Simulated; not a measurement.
**Mn3InC: which magnetic order is lowest**

Aim: find out whether Mn3InC carries moments, and which collinear order costs least.

Method: PBEsol; plane-wave spin-polarised DFT, collinear, default PAW files, self-consistent single point.

## Step 1: The starting structure

It takes space group Pm-3m (No. 221, cubic). The conventional cell has a = 3.949 Å, b = 3.949 Å, c = 3.949 Å, α = 90.00°, β = 90.00°, γ = 90.00°. Nearest to Mn lie 2 C at 1.97 Å and 8 Mn at 2.79 Å and 4 In at 2.79 Å. In has 12 Mn at 2.79 Å nearest. C has 6 Mn at 1.97 Å nearest. Farther neighbours are not listed.

## Step 2: Start 1: ferro +++

The density is converged from the given moments; the state reached depends on that start.

All moments start parallel, the simplest order.

Contents of input.yaml:

```yaml
crystal:
  lattice:
    - [3.948665, 0.0, 0.0]
    - [0.0, 3.948665, 0.0]
    - [0.0, 0.0, 3.948665]
  atoms:
    - { symbol: Mn, position: [0.5, 0.0, 0.0], spin: 3.5 }
    - { symbol: Mn, position: [0.0, 0.0, 0.5], spin: 3.5 }
    - { symbol: Mn, position: [0.0, 0.5, 0.0], spin: 3.5 }
    - { symbol: In, position: [0.5, 0.5, 0.5] }
    - { symbol: C, position: [0.0, 0.0, 0.0] }
magnetization:
  spin_polarized: true
kpoints:
  mp_grid: { grid: [8, 8, 8] }
hamiltonian:
  xc: pbesol
scf:
  occupations: { method: fermi_dirac, width: 0.15 }
  lower_state_search: "off"
checkpoint:
  write: ground.run
  compress: false
  write_wavefunctions: false
  write_every: 100000
```

Launch:

```bash
> dft run input.yaml --threads 8 --pin off --max-ram 15360MiB --backend cpu --events-out ev --progress --plain --runs-dir out
```

Numbers of over 12 decimals in the logs are rounded to 6 here.

Log:

```text
band count auto-derived: 45 (N_el = 62.0; filled up to band 31; 44 by the electrons, moments and atoms)
Engine: dft, aarch64-unknown-linux-gnu
Pseudopotentials: kind: paw
Pseudopotential: Mn, paw, valence charge 15, recommended cutoff 420 eV (normal), Mn.paw
Pseudopotential: In, paw, valence charge 13, recommended cutoff 420 eV (normal), In.paw
Pseudopotential: C, paw, valence charge 4, recommended cutoff 420 eV (normal), C.paw
Functional definition: PBEsol
  exchange = pbesol_x
  correlation = pbesol_c
Crystal: 5 atoms, lattice volume = 61.567 Å³
Basis set: ecut = 420 eV, 1213 PW (Γ)
Bands: 45, of which v1, the nominal top of the filled ones, is band 31 counted from 1 (30 counted from 0)
Symmetry: 48 space group operations
Space group: Pm-3m (ITA 221), of the structure as read, at distance tolerance 3.9e-5 Å
Magnetic group: BNS 221.92 (UNI 1594), of the structure as read, at distance tolerance 3.9e-5 Å
k-points: 35 of 512
Non-local potential: Mn, projectors of the file, l = 0: 3, l = 1: 2, l = 2: 3, l = 3: 1
Non-local potential: In, projectors of the file, l = 0: 2, l = 1: 2, l = 2: 2, l = 3: 2
Non-local potential: C, projectors of the file, l = 0: 2, l = 1: 2, l = 2: 1
PAW form: soft (Blöchl's): semilocal exchange-correlation on the pseudo side does not see the compensation charge
PAW frozen core: Mn, regenerated for the run's functional, and the local potential with it (the file was generated under x = pbe(κ = 0.804, μ = 0.219515), c = pbe(β = 0.066725))
PAW frozen core: In, regenerated for the run's functional, and the local potential with it (the file was generated under x = pbe(κ = 0.804, μ = 0.219515), c = pbe(β = 0.066725))
PAW frozen core: C, regenerated for the run's functional, and the local potential with it (the file was generated under x = pbe(κ = 0.804, μ = 0.219515), c = pbe(β = 0.066725))
PAW one-centre angular grid: Mn, 590 points (default); XC on 64 Gauss nodes
PAW one-centre angular grid: In, 590 points (default); XC on 64 Gauss nodes
PAW one-centre angular grid: C, 110 points (default); XC on 64 Gauss nodes
Initial density: superposition of atomic densities (chi_scale 0.1, normalization cell, long waves kept (reshape's long-wave potential 0.01 eV rms))
Starting moments: Σ|m| = 10.5 μB on 3 of 5 sites
Initial wavefunctions: pseudopotential atomic-orbital guess
Functional: x = pbesol(κ = 0.804, μ = 0.123457), c = pbesol(β = 0.046)
SCF iter   1: F=—  HF=-17379.060514 eV  |F-HF|=—  |Δ(HF+E_count)|=         —  Δρ=4.85e-2 (↑3.49e-2 ↓4.85e-2)  dr2=3.92e0  dr2_m=5.86e-1  M=8.421 μB ∫|m|=8.965 μB  β_m=0.30  ethr=3.10e-3  ⟨swp⟩=7.1  Hψ=11304  notcnv=0  defer=5
preconditioner: auto → Kerker (q_TF=auto, 2.731 Å⁻¹)  [metal: Δε(μ)=0.009 eV  Ē_g=11.006 eV  σ=0.150 eV  W_gap=0.02  n_scr=18 (ndim 8)  ℏωp=29.2 eV  f_vac=0.000  D(μ)=3.97/eV (n_scr^D=32)]
spin=Collinear: Kerker preconditioning applied to the charge; magnetization (m = ρ↑ − ρ↓) channel mixes plain (no charge-response kernel on spin).
SCF iter   2: F=—  HF=-17378.614255 eV  |F-HF|=—  |Δ(HF+E_count)|=   4.46e-1  Δρ=4.17e-2 (↑3.40e-2 ↓4.17e-2)  dr2=1.90e0  dr2_m=6.40e-1  M=8.269 μB ∫|m|=8.888 μB  β_m=0.30  ethr=3.10e-3  ⟨swp⟩=2.0  Hψ=4343  notcnv=0  defer=132
Mixer restart at iter 2: flushing history
spin-set hold released at iteration 2 (the charge has settled, or the pull on large starting moments outlasts its swing): the magnetisation degrees of freedom join the quasi-Newton model from the next iteration; the mixer history was flushed
SCF iter   3: F=—  HF=-17378.487273 eV  |F-HF|=—  |Δ(HF+E_count)|=   1.27e-1  Δρ=3.49e-2 (↑3.09e-2 ↓3.49e-2)  dr2=9.77e-1  dr2_m=5.27e-1  M=7.979 μB ∫|m|=8.648 μB  β_m=0.48  ethr=3.06e-3  ⟨swp⟩=2.0  Hψ=3629  notcnv=0  defer=132
SCF iter   4: F=—  HF=-17378.470064 eV  |F-HF|=—  |Δ(HF+E_count)|=   1.72e-2  Δρ=1.98e-2 (↑1.82e-2 ↓1.98e-2)  dr2=9.58e-2  dr2_m=1.95e-1  M=7.025 μB ∫|m|=7.810 μB  β_m=0.82  ethr=1.58e-3  ⟨swp⟩=2.1  Hψ=4315  notcnv=0  defer=127
SCF iter   5: F=—  HF=-17378.587117 eV  |F-HF|=—  |Δ(HF+E_count)|=   1.17e-1  Δρ=1.80e-2 (↑1.80e-2 ↓2.93e-3)  dr2=1.90e-1  dr2_m=4.07e-2  M=5.905 μB ∫|m|=6.659 μB  β_m=0.78  ethr=1.55e-4  ⟨swp⟩=2.0  Hψ=5168  notcnv=0  defer=129
SCF iter   6: F=—  HF=-17378.563025 eV  |F-HF|=—  |Δ(HF+E_count)|=   2.41e-2  Δρ=3.99e-3 (↑2.43e-3 ↓3.99e-3)  dr2=1.22e-2  dr2_m=3.42e-3  M=5.817 μB ∫|m|=6.549 μB  β_m=0.89  ethr=1.55e-4  ⟨swp⟩=2.2  Hψ=5635  notcnv=0  defer=129
SCF iter   7: F=—  HF=-17378.563110 eV  |F-HF|=—  |Δ(HF+E_count)|=   8.52e-5  Δρ=1.74e-3 (↑9.70e-4 ↓1.74e-3)  dr2=1.94e-3  dr2_m=8.67e-4  M=5.732 μB ∫|m|=6.415 μB  β_m=0.95  ethr=1.97e-5  ⟨swp⟩=2.1  Hψ=4575  notcnv=0  defer=123
SCF iter   8: F=—  HF=-17378.563388 eV  |F-HF|=—  |Δ(HF+E_count)|=   2.78e-4  Δρ=4.51e-4 (↑3.36e-4 ↓4.51e-4)  dr2=2.99e-4  dr2_m=7.01e-6  M=5.643 μB ∫|m|=6.303 μB  β_m=0.96  ethr=3.13e-6  ⟨swp⟩=2.1  Hψ=3902  notcnv=0  defer=123
SCF iter   9: F=—  HF=-17378.563331 eV  |F-HF|=—  |Δ(HF+E_count)|=   5.72e-5  Δρ=3.46e-4 (↑3.46e-4 ↓1.41e-4)  dr2=1.17e-4  dr2_m=8.38e-6  M=5.620 μB ∫|m|=6.277 μB  β_m=0.98  ethr=4.82e-7  ⟨swp⟩=2.7  Hψ=5761  notcnv=0  defer=123
SCF iter  10: F=—  HF=-17378.563318 eV  |F-HF|=—  |Δ(HF+E_count)|=   1.26e-5  Δρ=1.53e-4 (↑1.53e-4 ↓6.14e-5)  dr2=2.42e-5  dr2_m=1.51e-6  M=5.619 μB ∫|m|=6.275 μB  β_m=0.92  ethr=1.88e-7  ⟨swp⟩=1.1  Hψ=3026  notcnv=0  defer=123
SCF iter  11: F=—  HF=-17378.563306 eV  |F-HF|=—  |Δ(HF+E_count)|=   1.26e-5  Δρ=1.14e-5 (↑1.14e-5 ↓6.91e-6)  dr2=1.26e-7  dr2_m=1.01e-8  M=5.619 μB ∫|m|=6.275 μB  β_m=0.96  ethr=3.91e-8  ⟨swp⟩=2.2  Hψ=3756  notcnv=0  defer=123
iter 12 met the thresholds in force, and the SCF goes on: an eigenvalue changes by 0.57 meV, over its tolerance of 0.50 meV (output.eigenvalues, Limitations)
SCF iter  12: F=-17378.563306 eV  HF=-17378.563306 eV  |F-HF|=4.18e-8  |Δ(HF+E_count)|=   5.44e-9  Δρ=7.94e-6 (↑7.94e-6 ↓2.95e-6)  dr2=5.43e-8  dr2_m=4.47e-9  M=5.619 μB ∫|m|=6.275 μB  β_m=0.98  ethr=1.61e-10  ⟨swp⟩=2.6  Hψ=5783  notcnv=0
SCF iter  13: F=-17378.563306 eV  HF=-17378.563306 eV  |F-HF|=1.24e-10  |Δ(HF+E_count)|=   7.58e-9  Δρ=6.03e-7 (↑3.57e-7 ↓6.03e-7)  dr2=2.62e-10  dr2_m=5.51e-11  M=5.619 μB ∫|m|=6.275 μB  ethr=8.75e-11  ⟨swp⟩=1.0  Hψ=7210  notcnv=0
SCF 1 converged in 13 iterations: F = -17378.563306 eV  dr2 = 2.62e-10
  greatest PAW one-centre occupation: 1.001 electrons in one spin orbital (limit 2), on the Mn atom at site 1 (counted from 0), in its partial waves of l = 1
SCF converged after 13 iterations
an eigenvalue changed by more than its tolerance at an iteration that met the thresholds in force, so the SCF went on 1 time: the last check found none over its tolerance
Magnetization: 5.6188 μB (33.8094 up, 28.1906 down)
Absolute magnetization: 6.2761 μB (∫|ρ↑−ρ↓|, with the PAW one-centre terms)
Spin contamination: 0.1016 ħ² per cell (⟨S²⟩ above its minimum at these occupations)
Per-site moments (μB) at R_I (Å): [(1.718104, 0.81441215625), (1.718104, 0.81441215625), (1.718104, 0.81441215625), (-0.074923, 1.151753), (-0.154661, 0.81441215625)]
Free energy (F): -17378.563306 eV
Harris-Foulkes:  -17378.563306 eV  (|F-HF|=1.24e-10)
Internal energy: -17378.190339 eV  (E = F + TS)
E sigma→0 (E₀):  -17378.376822 eV
Entropy (-TS):   -0.372967 eV (-74.593 meV/atom)
Fermi energy:    16.311883 eV
--- Per-component energies (eV) ---
  E_band       = -561.854304
  E_kinetic    = 1255.685131
  E_local      = -6508.141917  (includes V_loc(G=0)·N_el)
  E_nonlocal   = 1122.878778
  E_hartree    = 2685.436928
  E_xc         = -603.336270
  E_vxc        = -599.338336  (∫ρ·V_xc dr)
  E_paw        = -7990.707015  (= ΣΔE_a)
  E_vpaw       = -1203.813012  (= ΣTr[D̂ρ^β])
  E_aug_tail   = 0.000004  (compensation charges beyond the density's cutoff)
  E_ewald      = -7340.771933
  E_core_change = 0.765954  (= ΣΔE_core)
  E_smearing   = -0.372967  (= −TS)
  E_closure    = 0.000000  (closes the sum)
  Σ components = -17378.563306   (vs F -17378.563306, Δ=0.00e0)
```

The job ended after 2.7 s (8 threads of Arm Neoverse V2, shared host; peak memory 0.53 GiB; 14 s of CPU time).

In the SCF lines HF is the Harris–Foulkes energy and dr2 the Hartree energy of the density residual, in eV; the loop may stop once dr2 is under the threshold and the program's other checks hold. Hψ counts applications of the Hamiltonian.

Site moment by atom:

```
atom  site moment (μB)
 Mn1              1.72
 Mn2              1.72
 Mn3              1.72
 In4             -0.07
  C5             -0.15
```

The run ends ferromagnetic, with moments up to 1.72 μB.

## Step 3: Run 2 (antiferro q=(0,0,1/2) +−+−+−)

Wavevectors q are in fractions of the reciprocal vectors of the first cell as typed.

Now an order with opposed moments, at the same cutoff and smearing.

The cell is doubled to 10 atoms to hold this order.

input.yaml, the sections that differ from step 2:

```yaml
crystal:
  lattice:
    - [3.948665, 0.0, 0.0]
    - [0.0, 3.948665, 0.0]
    - [0.0, 0.0, 7.89733]
  atoms:
    - { symbol: Mn, position: [0.5, 0.0, 0.0], spin: 3.5 }
    - { symbol: Mn, position: [0.5, 0.0, 0.5], spin: -3.5 }
    - { symbol: Mn, position: [0.0, 0.0, 0.25], spin: 3.5 }
    - { symbol: Mn, position: [0.0, 0.0, 0.75], spin: -3.5 }
    - { symbol: Mn, position: [0.0, 0.5, 0.0], spin: 3.5 }
    - { symbol: Mn, position: [0.0, 0.5, 0.5], spin: -3.5 }
    - { symbol: In, position: [0.5, 0.5, 0.25] }
    - { symbol: In, position: [0.5, 0.5, 0.75] }
    - { symbol: C, position: [0.0, 0.0, 0.0] }
    - { symbol: C, position: [0.0, 0.0, 0.5] }
kpoints:
  mp_grid: { grid: [8, 8, 4] }
# magnetization, hamiltonian, scf, checkpoint: as in step 2
```

Log:

```text
[...]
Crystal: 10 atoms, lattice volume = 123.135 Å³
Basis set: ecut = 420 eV, 2435 PW (Γ)
Bands: 88, of which v1, the nominal top of the filled ones, is band 62 counted from 1 (61 counted from 0)
Symmetry: 8 space group operations
[...]
k-points: 45 of 256 (time reversal used)
[...]
Starting moments: Σ|m| = 21 μB on 6 of 10 sites
Starting magnetic order: antiferromagnet; a translation exchanges its spin sublattices: spin-degenerate at every k-point
[...]
SCF iter   1: F=—  HF=-34758.144267 eV  |F-HF|=—  |Δ(HF+E_count)|=         —  Δρ=4.37e-2 (↑4.37e-2 ↓4.37e-2)  dr2=8.08e0  dr2_m=1.31e0  M=0.000 μB ∫|m|=17.814 μB  β_m=0.30  ethr=3.10e-3  ⟨swp⟩=4.6  Hψ=12503  notcnv=0  defer=129
[...]
SCF iter  19: F=-34757.019849 eV  HF=-34757.019849 eV  |F-HF|=2.13e-8  |Δ(HF+E_count)|=   5.71e-7  Δρ=2.43e-6 (↑2.43e-6 ↓2.43e-6)  dr2=2.32e-8  dr2_m=1.09e-9  M=0.000 μB ∫|m|=12.738 μB  ethr=2.60e-11  ⟨swp⟩=1.0  Hψ=11140  notcnv=0
SCF 1 converged in 19 iterations: F = -34757.019849 eV  dr2 = 2.32e-8
[...]
SCF converged after 19 iterations
[...]
Magnetization: 0.0000 μB (62.0000 up, 62.0000 down)
Absolute magnetization: 12.7449 μB (∫|ρ↑−ρ↓|, with the PAW one-centre terms)
[...]
Per-site moments (μB) at R_I (Å): [(1.728147, 0.81441215625), (-1.728147, 0.81441215625), (1.800684, 0.81441215625), (-1.800684, 0.81441215625), (1.728147, 0.81441215625), (-1.728147, 0.81441215625), (-0.020310, 1.151753), (0.020310, 1.151753), (-0.088630, 0.81441215625), (0.088630, 0.81441215625)]
Free energy (F): -34757.019849 eV
[...]
Internal energy: -34756.263223 eV  (E = F + TS)
E sigma→0 (E₀):  -34756.641536 eV
Entropy (-TS):   -0.756626 eV (-75.663 meV/atom)
Fermi energy:    16.280976 eV
[...]
```

It took 13 s on 8 threads; peak memory 1.1 GiB; 95 s of CPU time.

Site moment by atom:

```
atom  site moment (μB)
 Mn1              1.73
 Mn2             -1.73
 Mn3              1.80
 Mn4             -1.80
 Mn5              1.73
 Mn6             -1.73
 In7             -0.02
 In8              0.02
  C9             -0.09
 C10              0.09
```

The run ends antiferromagnetic, with moments up to 1.80 μB, 10.7 meV an atom above the first run in free energy.

## Step 4: Start 3: antiferro q=(1/2,1/2,1/2) +−+−+−

A self-consistent run from these starting moments shows which magnetic state they lead to.

The cell is doubled to 10 atoms to hold this order.

This run holds the same structure in another cell (a 3.949 → 7.897 Å, b 3.949 → 5.584 Å, c 7.897 → 5.584 Å, α 90.0 → 60.0°, β 90.0 → 45.0°, γ 90.0 → 45.0°).

input.yaml, the sections that differ from step 3:

```yaml
crystal:
  lattice:
    - [7.89733, 0.0, 0.0]
    - [3.948665, 3.948665, 0.0]
    - [3.948665, 0.0, 3.948665]
  atoms:
    - { symbol: Mn, position: [0.25, 0.0, 0.0], spin: 3.5 }
    - { symbol: Mn, position: [0.75, 0.0, 0.0], spin: -3.5 }
    - { symbol: Mn, position: [0.75, 0.0, 0.5], spin: 3.5 }
    - { symbol: Mn, position: [0.25, 0.0, 0.5], spin: -3.5 }
    - { symbol: Mn, position: [0.75, 0.5, 0.0], spin: 3.5 }
    - { symbol: Mn, position: [0.25, 0.5, 0.0], spin: -3.5 }
    - { symbol: In, position: [0.75, 0.5, 0.5] }
    - { symbol: In, position: [0.25, 0.5, 0.5] }
    - { symbol: C, position: [0.0, 0.0, 0.0] }
    - { symbol: C, position: [0.5, 0.0, 0.0] }
kpoints:
  mp_grid: { grid: [4, 8, 8] }
# magnetization, hamiltonian, scf, checkpoint: as in step 3
```

Log:

```text
[...]
Crystal: 10 atoms, lattice volume = 123.135 Å³
Basis set: ecut = 420 eV, 2421 PW (Γ)
Bands: 88, of which v1, the nominal top of the filled ones, is band 62 counted from 1 (61 counted from 0)
Symmetry: 12 space group operations
[...]
k-points: 35 of 256
[...]
Starting moments: Σ|m| = 21 μB on 6 of 10 sites
[...]
Free energy (F): -34757.028040 eV
[...]
Internal energy: -34756.227667 eV  (E = F + TS)
E sigma→0 (E₀):  -34756.627853 eV
Entropy (-TS):   -0.800372 eV (-80.037 meV/atom)
Fermi energy:    16.236220 eV
[...]
[key lines of the parts left out:]
SCF converged after 12 iterations
Magnetization: 0.0000 μB (62.0000 up, 62.0000 down)
```

The job ended after 3.8 s (8 threads; peak memory 1.1 GiB; 25 s of CPU time).

Site moment by atom:

```
atom  site moment (μB)
 Mn1              1.63
 Mn2             -1.63
 Mn3              1.63
 Mn4             -1.63
 Mn5              1.63
 Mn6             -1.63
 In7              0.00
 In8              0.00
  C9              0.00
 C10              0.00
```

The run ends antiferromagnetic, with moments up to 1.63 μB, 9.86 meV an atom above the first run in free energy.

## Step 5: Start 4: antiferro q=(0,0,1/2) +−+−−+

The cell is doubled to 10 atoms to hold this order.

input.yaml, the sections that differ from step 4:

```yaml
crystal:
  lattice:
    - [3.948665, 0.0, 0.0]
    - [0.0, 3.948665, 0.0]
    - [0.0, 0.0, 7.89733]
  atoms:
    - { symbol: Mn, position: [0.5, 0.0, 0.0], spin: 3.5 }
    - { symbol: Mn, position: [0.5, 0.0, 0.5], spin: -3.5 }
    - { symbol: Mn, position: [0.0, 0.0, 0.25], spin: 3.5 }
    - { symbol: Mn, position: [0.0, 0.0, 0.75], spin: -3.5 }
    - { symbol: Mn, position: [0.0, 0.5, 0.0], spin: -3.5 }
    - { symbol: Mn, position: [0.0, 0.5, 0.5], spin: 3.5 }
    - { symbol: In, position: [0.5, 0.5, 0.25] }
    - { symbol: In, position: [0.5, 0.5, 0.75] }
    - { symbol: C, position: [0.0, 0.0, 0.0] }
    - { symbol: C, position: [0.0, 0.0, 0.5] }
kpoints:
  mp_grid: { grid: [8, 8, 4] }
# magnetization, hamiltonian, scf, checkpoint: as in step 4
```

Log:

```text
[...]
Crystal: 10 atoms, lattice volume = 123.135 Å³
Basis set: ecut = 420 eV, 2435 PW (Γ)
Bands: 88, of which v1, the nominal top of the filled ones, is band 62 counted from 1 (61 counted from 0)
Symmetry: 8 space group operations
[...]
k-points: 45 of 256 (time reversal used)
[...]
Starting moments: Σ|m| = 21 μB on 6 of 10 sites
[...]
Free energy (F): -34756.941866 eV
[...]
Internal energy: -34756.215632 eV  (E = F + TS)
E sigma→0 (E₀):  -34756.578749 eV
Entropy (-TS):   -0.726235 eV (-72.623 meV/atom)
Fermi energy:    16.291265 eV
[...]
[key lines of the parts left out:]
SCF converged after 16 iterations
Magnetization: 0.0000 μB (62.0000 up, 62.0000 down)
```

Run time: 8.7 s. Hardware: 8 threads; peak memory 1.1 GiB.

The run ends antiferromagnetic, with moments up to 1.93 μB, 18.5 meV an atom above the first run in free energy.

[end of part 1 of 2]

[Logs and program files are shortened in this print: banners, set-up blocks, solver, clock and traceback lines can be left out without a mark of their own.]

[Logs are printed without paths, hosts, clocks, repeated set-up lines and the standing remarks that a program may print on its own settings, such as how far it seeks lower states.]

[Hosts, paths, dates, database ids (printed as entryN), source tags and the programs' standing remarks are cut or masked in the printed files.]

[Where a cell is said to come from a database of computed structures, the database is the Materials Project.]
